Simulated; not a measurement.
# Charge state 0 of V_C (site 1) in SiC (P6_3mc), part 2 of 2

How does the lattice of SiC (P6_3mc) respond to V_C (site 1) at charge 0, and which states lie at the filling edge? The model is a cell of 108 host atoms with 1 C taken out.

Plane-wave PAW DFT, r2SCAN; relaxation and single points of a defect supercell.

So far: Set-up; Relaxation, r2SCAN.

### 3. Single point on the relaxed structure

Level of this step: plane-wave PAW DFT, r2SCAN; single point of a neutral defect supercell on the structure relaxed with r2SCAN; PAW set soft_1.

Defect states can disperse in a cell of this size, so the energy is taken again at a 2×2×2 shifted mesh, on the relaxed structure. This run also reports how far each state near the gap is spread.

The sampling is now a 2×2×2 shifted mesh.

q0.point/input.yaml

```yaml
crystal:
  checkpoint: "../q0.relax.run"
  host: checkpoint
basis:
  ecutwfc: 500
  xc_grid: 2
hamiltonian:
  xc: r2scan
  pseudopotentials: { kind: paw, paw: { folder: soft_1 } }
kpoints:
  mp_grid: { grid: [2, 2, 2], shift: [0.5, 0.5, 0.5] }
scf:
  occupations: { method: fermi_dirac, width: 0.01 }
  max_iter: 80
output:
  forces: true
  eigenvalues: true
  charged_corrections:
    epsilon: [7.09, 7.09, 7.35]
    static_epsilon: [10.43, 10.43, 10.95]
    defect_position: [0.555556, 0.444444, 0.541528]
  eigenstates: { localisation: true }
  populations: true
  band_densities: [{ bands: [v1, v1] }, { bands: [c1, c1] }]
  write_density: true
  write_potential: true
  volumetric_format: npy
checkpoint:
  read: "../q0.relax.run"
  write: "../q0.point.run"
  compress: false
  write_wavefunctions: false
  write_every: 100000
```

Command:

```sh
$ dft run input.yaml --threads 4 --pin off --max-ram 15073MiB --backend cpu --events-out ev --progress --plain --runs-dir out
```

Numbers of over 12 decimals in the logs are rounded to 6 here.

Output:

```text
[...]
crystal.checkpoint: the structure is that of <dir>, a `relax` run, at its step 11: its result, under r2scan at a charge of 0 e; 107 atoms read, 0 with a starting moment; crystal.structure_sha256 for this input is
[...]
Crystal: 107 atoms, lattice volume = 1219.587 Å³
Basis set: ecut = 500 eV, 30975 PW (Γ), exchange–correlation on 144×144×240 points (8 copies of the dense FFT grid, shifted against one another)
Bands: 321, of which v1, the nominal top of the filled ones, is band 214 counted from 1 (213 counted from 0)
Symmetry: 1 space group operations
[...]
k-points: 4 of 8 (time reversal used)
[...]
SCF iter   7: F=-47869.419926 eV  HF=-47869.419926 eV  |F-HF|=3.33e-9  |Δ(HF+E_count)|=   6.76e-8  Δρ=1.10e-6  dr2=1.83e-8  dr2_τ=1.34e-9  ethr=2.34e-11  ⟨swp⟩=16.0  Hψ=8497  notcnv=0
SCF 1 converged in 7 iterations: F = -47869.419926 eV  dr2 = 1.83e-8
[...]
SCF converged after 7 iterations
Free energy (F): -47869.419926 eV
[...]
Internal energy: -47869.419926 eV  (E = F + TS)
E sigma→0 (E₀):  -47869.419926 eV
Fermi energy:    10.058703 eV
[...]
--- Forces (eV/Å), atoms counted from 1 ---
  atom   1  Si     0.04174898    -0.01294525     0.03835187
  atom   2  Si    -0.01234112     0.03428505     0.00611017
  [... 20 atoms left out ...]
  atom  23  C     -0.01831583    -0.00087007    -0.02419916
  [... 23 atoms left out ...]
  atom  47  C      0.02980004    -0.03460947     0.02243232
  [... 3 atoms left out ...]
  atom  51  Si    -0.08324353     0.11982793     0.14718239
  [... 1 atom left out ...]
  atom  53  Si    -0.00631156     0.14123449    -0.08630599
  [... 2 atoms left out ...]
  atom  56  C      0.00099060    -0.02744346    -0.03336150
  [... 13 atoms left out ...]
  atom  70  C      0.01829782     0.00552778    -0.03547976
  [... 17 atoms left out ...]
  atom  88  Si    -0.05006087    -0.08576696    -0.20284551
  [... 3 atoms left out ...]
  atom  92  C      0.02163865     0.00001922    -0.01278344
  [... 1 atom left out ...]
  atom  94  C      0.03502923     0.03277838    -0.00703519
  [... 5 atoms left out ...]
  atom 100  Si    -0.14841226     0.00300392    -0.13068575
  [... 7 atoms left out ...]
  max |Σ_I F_I| component: 7.35e-2 eV/Å
--- Band table (eV) ---
[...]
[... further k-points left out ...]
--- Löwdin populations: 107 sites ---
  site symbol       q [e]
     0     Si      2.9907
     1     Si      3.0020
  [... 20 atoms left out ...]
    22      C      4.9150
  [... 23 atoms left out ...]
    46      C      4.8761
  [... 3 atoms left out ...]
    50     Si      3.3137
  [... 1 atom left out ...]
    52     Si      3.3089
  [... 2 atoms left out ...]
    55      C      4.8841
  [... 13 atoms left out ...]
    69      C      4.8757
  [... 17 atoms left out ...]
    87     Si      3.2940
  [... 3 atoms left out ...]
    91      C      4.8741
  [... 1 atom left out ...]
    93      C      4.9114
  [... 5 atoms left out ...]
    99     Si      3.3115
  [... 7 atoms left out ...]
  spilling = 0.009803 (of n_electrons = 428.000000)
--- Band densities, each state counted as filled ---
  window                                       electrons  max residual (eV)  cut levels
  bands: [v1, v1]                               2.000000             2.5e-9           0
  bands: [c1, c1]                               2.000000             3.9e-4           0
```

Wall time 2.9 min (4 threads of Arm Neoverse V2, shared host); peak memory 8.5 GiB; 12 min of CPU time.

Under r2SCAN at a 2×2×2 shifted mesh the largest force component on this structure is 0.20 eV/Å, so it isn't at rest in these settings.

States next to the filling edge at the first k-point, on the run's own zero (eigenstates.tsv). The participation number counts the atoms that a state is spread over, of 107; bands count from 0.

```tsv
spin	band	energy (eV)	occupation	participation	largest share on	share
both	208	7.591	2.00	67.7	C67	0.03
both	209	7.673	2.00	78.5	C105	0.02
both	210	7.751	2.00	73.0	C81	0.03
both	211	7.808	2.00	70.4	C78	0.03
both	212	7.924	2.00	78.1	C31	0.02
both	213	9.254	2.00	12.6	Si100	0.16
both	214	10.523	0.00	12.0	Si88	0.19
both	215	10.772	0.00	15.8	Si53	0.16
both	216	11.123	0.00	88.0	Si88	0.02
both	217	11.156	0.00	89.3	Si53	0.03
both	218	11.327	0.00	86.2	Si51	0.03
```

Under r2SCAN at the first k-point of a 2×2×2 shifted mesh, the highest filled state is spread over 13 of 107 atoms, and the lowest empty one, 1.27 eV above it, is spread over 12 of 107 atoms.

Löwdin populations of the atoms near the centre, and their excess over far atoms of the same element, which can also hold differences between inequivalent host sites (the log counts sites from 0):

```tsv
atom	distance from the centre (Å)	electrons	excess
Si53	1.90	3.309	0.308
Si51	1.92	3.314	0.313
Si88	1.97	3.294	0.294
Si100	1.98	3.312	0.311
C92	3.04	4.874	-0.048
C56	3.07	4.884	-0.038
C47	3.09	4.876	-0.046
C70	3.11	4.876	-0.046
```

Smooth density of the highest filled band in the ac plane at fractional y = 0.444, through the centre, with atoms of Si and C within 0.45 Å of it.

Values in units of 1e-2 Å⁻³, 13 rows by 16 columns, each cell a mean:
```
0.0 0.0 0.0 0.0 0.0 0.0 0.0 0.0 0.0 0.0 0.0 0.0 0.0 0.0 0.0 0.0
0.0 0.0 0.0 0.0 0.0 0.0 0.0 0.0 0.0 0.0 0.0 0.0 0.0 0.0 0.0 0.0
0.0 0.0 0.0 0.0 0.0 0.1 0.0 0.1 0.1 0.1 0.0 0.0 0.0 0.0 0.0 0.0
0.0 0.0 0.0 0.0 0.0 0.1 0.5 1.0 1.0 0.3 0.0 0.0 0.0 0.0 0.0 0.0
0.0 0.0 0.0 0.1 0.1 0.2 1.2 4.2 4.5 2.0 0.4 0.0 0.0 0.1 0.0 0.0
0.8 0.7 1.6 1.6 2.7 0.6 3.9 6.7 4.4 1.2 1.5 1.6 0.3 2.1 1.5 1.9
1.0 1.0 1.2 0.8 1.6 0.3 0.8 0.9 0.5 3.4 9.2 7.9 1.1 1.3 0.8 1.1
0.0 0.0 0.0 0.0 0.0 0.0 0.0 0.0 0.2 0.7 1.1 0.7 0.1 0.1 0.1 0.0
0.0 0.0 0.0 0.0 0.0 0.0 0.1 0.1 0.0 0.2 0.5 0.2 0.1 0.1 0.0 0.0
0.0 0.0 0.0 0.0 0.0 0.0 0.0 0.0 0.0 0.0 0.0 0.0 0.0 0.1 0.2 0.1
0.0 0.0 0.0 0.0 0.0 0.0 0.0 0.0 0.0 0.1 0.0 0.0 0.0 0.1 0.2 0.1
0.0 0.0 0.0 0.0 0.0 0.0 0.0 0.0 0.0 0.0 0.0 0.0 0.0 0.0 0.0 0.0
0.0 0.0 0.0 0.0 0.0 0.0 0.0 0.0 0.0 0.0 0.0 0.0 0.0 0.0 0.0 0.0
```
Columns run along a (9.5 Å), rows up along c (15.6 Å). Atoms in or near the plane, at fractional coordinates: Si at (0.23, 0.34), Si at (0.22, 0.67), C at (0.22, 0.21), C at (0.22, 0.54), Si at (0.56, 0.33), Si at (0.53, 0.66), C at (0.56, 0.21), Si at (0.89, 0.33), Si at (0.88, 0.67), C at (0.89, 0.21), C at (0.90, 0.54).

Smooth density of the lowest empty band in the ac plane at fractional y = 0.444, through the centre, with atoms of Si and C within 0.45 Å of it.

Ten steps, logarithmic in the rise over the least value, from '0' (0.000 Å⁻³) to '9' (0.073 Å⁻³), each cell a mean:
```
000000000000000000000000000
000000000000000000000000000
000000000000000000000000000
000000000000000000000000000
000001111100011110001110000
000011221101122222101111100
000011221023332222221111100
000000011123333222221111100
111010012112456776542112221
222232122234566777765224422
554466563356653468987357555
665455553467764469997456556
554211210356664468886333213
222100000123332234442122101
000000000011110112222111100
100000001001221123321110001
111100011111111112100111011
000011000000000000000001111
000011110000001100000012210
100000000000000000000000111
111100000000000000000000011
000000000000000000000000000
000000000000000000000000000
000000000000000000000000000
```
Columns run along a (9.5 Å), rows up along c (15.6 Å). Atoms in or near the plane, at fractional coordinates: Si at (0.23, 0.34), Si at (0.22, 0.67), C at (0.22, 0.21), C at (0.22, 0.54), Si at (0.56, 0.33), Si at (0.53, 0.66), C at (0.56, 0.21), Si at (0.89, 0.33), Si at (0.88, 0.67), C at (0.89, 0.21), C at (0.90, 0.54).

Electrostatic potential energy in the ac plane at fractional y = 0.444, through the centre, with atoms of Si and C within 0.45 Å of it. With pseudopotentials it is smooth inside the atoms' cores, unlike the true potential.

Ten even steps from '_' (-27 eV) to '@' (12 eV), each cell a mean:
```
%%####%%@@@@@@@@%%%%####%%@@@@@@@@%%%%####%%@@@@@@@@%%
@@@@@@@@@@@@@@@@@@@@@@@@@@@@@@@@@@@@@@@@@@@@@@@@@@@@@@
%%%%%%@@@@@@@@@@@@%%%%%%@@@@@@@@@@@@%%%%%%@@@@@@@@@@@@
##**##%%@@@@@@@@%%##****%%@@@@@@@@%%##****%%@@@@@@@@%%
%%####%%@@@@@@@@%%%%####%%@@@@@@@@%%######%%@@@@@@@@%%
@@@@@@@@@@@@@@@@@@@@@@@@@@@@@@@@@@@@@@@@@@@@@@@@@@@@@@
@@@@@@%%##====**%%@@@@%%%%**++**##@@@@@@@@%%##++++**%%
%%@@%%**..::--__++%%%%%%==..--..::##%%%%%%**..::--__++
%%@@@@##::......**%%@@%%++..::..--##@@@@@@##::..::..++
@@@@@@@@%%**++##%%@@@@@@@@%%####%%@@@@@@@@@@%%**++##%%
@@@@@@%%==____::##%%%%%%@@@@@@@@@@@@@@%%%%%%**____..##
##**##%%**::..==%%##**##%%@@@@@@@@@@##++++##**::..--##
%%####%%@@@@@@@@@@%%%%%%@@@@@@@@@@@@##++++##%%@@@@@@@@
@@@@@@@@@@@@@@@@@@@@@@@@@@@@@@@@@@@@@@%%%%@@@@@@@@@@@@
@@@@@@@@##++==++%%@@%%@@%%##++==**%%@@@@@@@@##++++**%%
%%@@%%##::..==..--%%@@%%##::..--..==%%%%%%##::..--..--
%%@@@@%%==......++%%@@@@##--..::..++%%@@@@%%--..::..==
@@@@@@@@%%**++##%%@@@@@@@@%%**++##%%@@@@@@@@%%**++##%%
@@@@@@%%++____..##@@@@@@%%++____..##@@@@@@%%++____..##
##**##%%**::..--####**##%%**::..--####**##%%**::..--##
%%####%%@@@@@@@@@@%%####%%@@@@@@@@@@%%####%%@@@@@@@@@@
@@@@@@@@@@@@@@@@@@@@@@@@@@@@@@@@@@@@@@@@@@@@@@@@@@@@@@
%%%%%%@@@@@@@@@@@@%%%%%%@@@@@@@@@@@@%%%%%%@@@@@@@@@@@@
##**##%%@@@@@@@@%%##**##%%@@@@@@@@%%##**##%%@@@@@@@@%%
```
Columns run along a (9.5 Å; values clipped at the 3rd and 97th percentile), rows up along c (15.6 Å). Atoms in or near the plane, at fractional coordinates: Si at (0.23, 0.34), Si at (0.22, 0.67), C at (0.22, 0.21), C at (0.22, 0.54), Si at (0.56, 0.33), Si at (0.53, 0.66), C at (0.56, 0.21), Si at (0.89, 0.33), Si at (0.88, 0.67), C at (0.89, 0.21), C at (0.90, 0.54).

### 4. Outcome

* charge: 0
* total moment: none, the run has no spin polarisation
* energy gained in the first finished relaxation of this state as set up: 3.16 eV, from the randomly displaced start
* largest displacement from the ideal sites: 0.24 Å
* atoms nearest to the centre: Si 1.90, Si 1.92, Si 1.97, Si 1.98, C 3.04, C 3.07, C 3.09, C 3.11 Å
* highest filled state at the first k-point: spread over 13 of 107 atoms
* lowest empty state at the first k-point: 1.27 eV above it, spread over 12 of 107 atoms

What this shows: At charge 0 the cell relaxes by 3.16 eV from its start (a figure that depends in part on that start) in its first finished relaxation; after the last one (r2SCAN) atoms stand up to 0.24 Å from the ideal sites; at the first k-point the highest filled state is spread over 13 of 107 atoms and the lowest empty one lies 1.27 eV above it. place-levels (r2SCAN) holds charge 0 at 0 μB, and puts (+1/0) at 1.50 eV and (0/−1) at 2.23 eV above the valence top, with a gap of 2.36 eV. The energy fell by 3.164 eV from the randomly displaced start; against the sites as typed, Si51 ends farthest off, by 0.24 Å, once the mean shift is taken out. Keep in mind: r2SCAN makes the gap too small and tends to spread out bound carriers; force components of up to 0.20 eV/Å remain in a run at the final settings.

[Logs are printed without paths, hosts, clocks, repeated set-up lines and the standing remarks that a program may print on its own settings, such as how far it seeks lower states.]

[Hosts, paths, dates, database ids (printed as entryN), source tags and the programs' standing remarks are cut or masked in the printed files.]

[A defect's name tells the site on which it was built; relaxed atoms can leave that site.]

[For some hosts the program warned that the k-mesh of the response run may be too coarse for force constants and the static dielectric constant; such warnings are not shown here.]
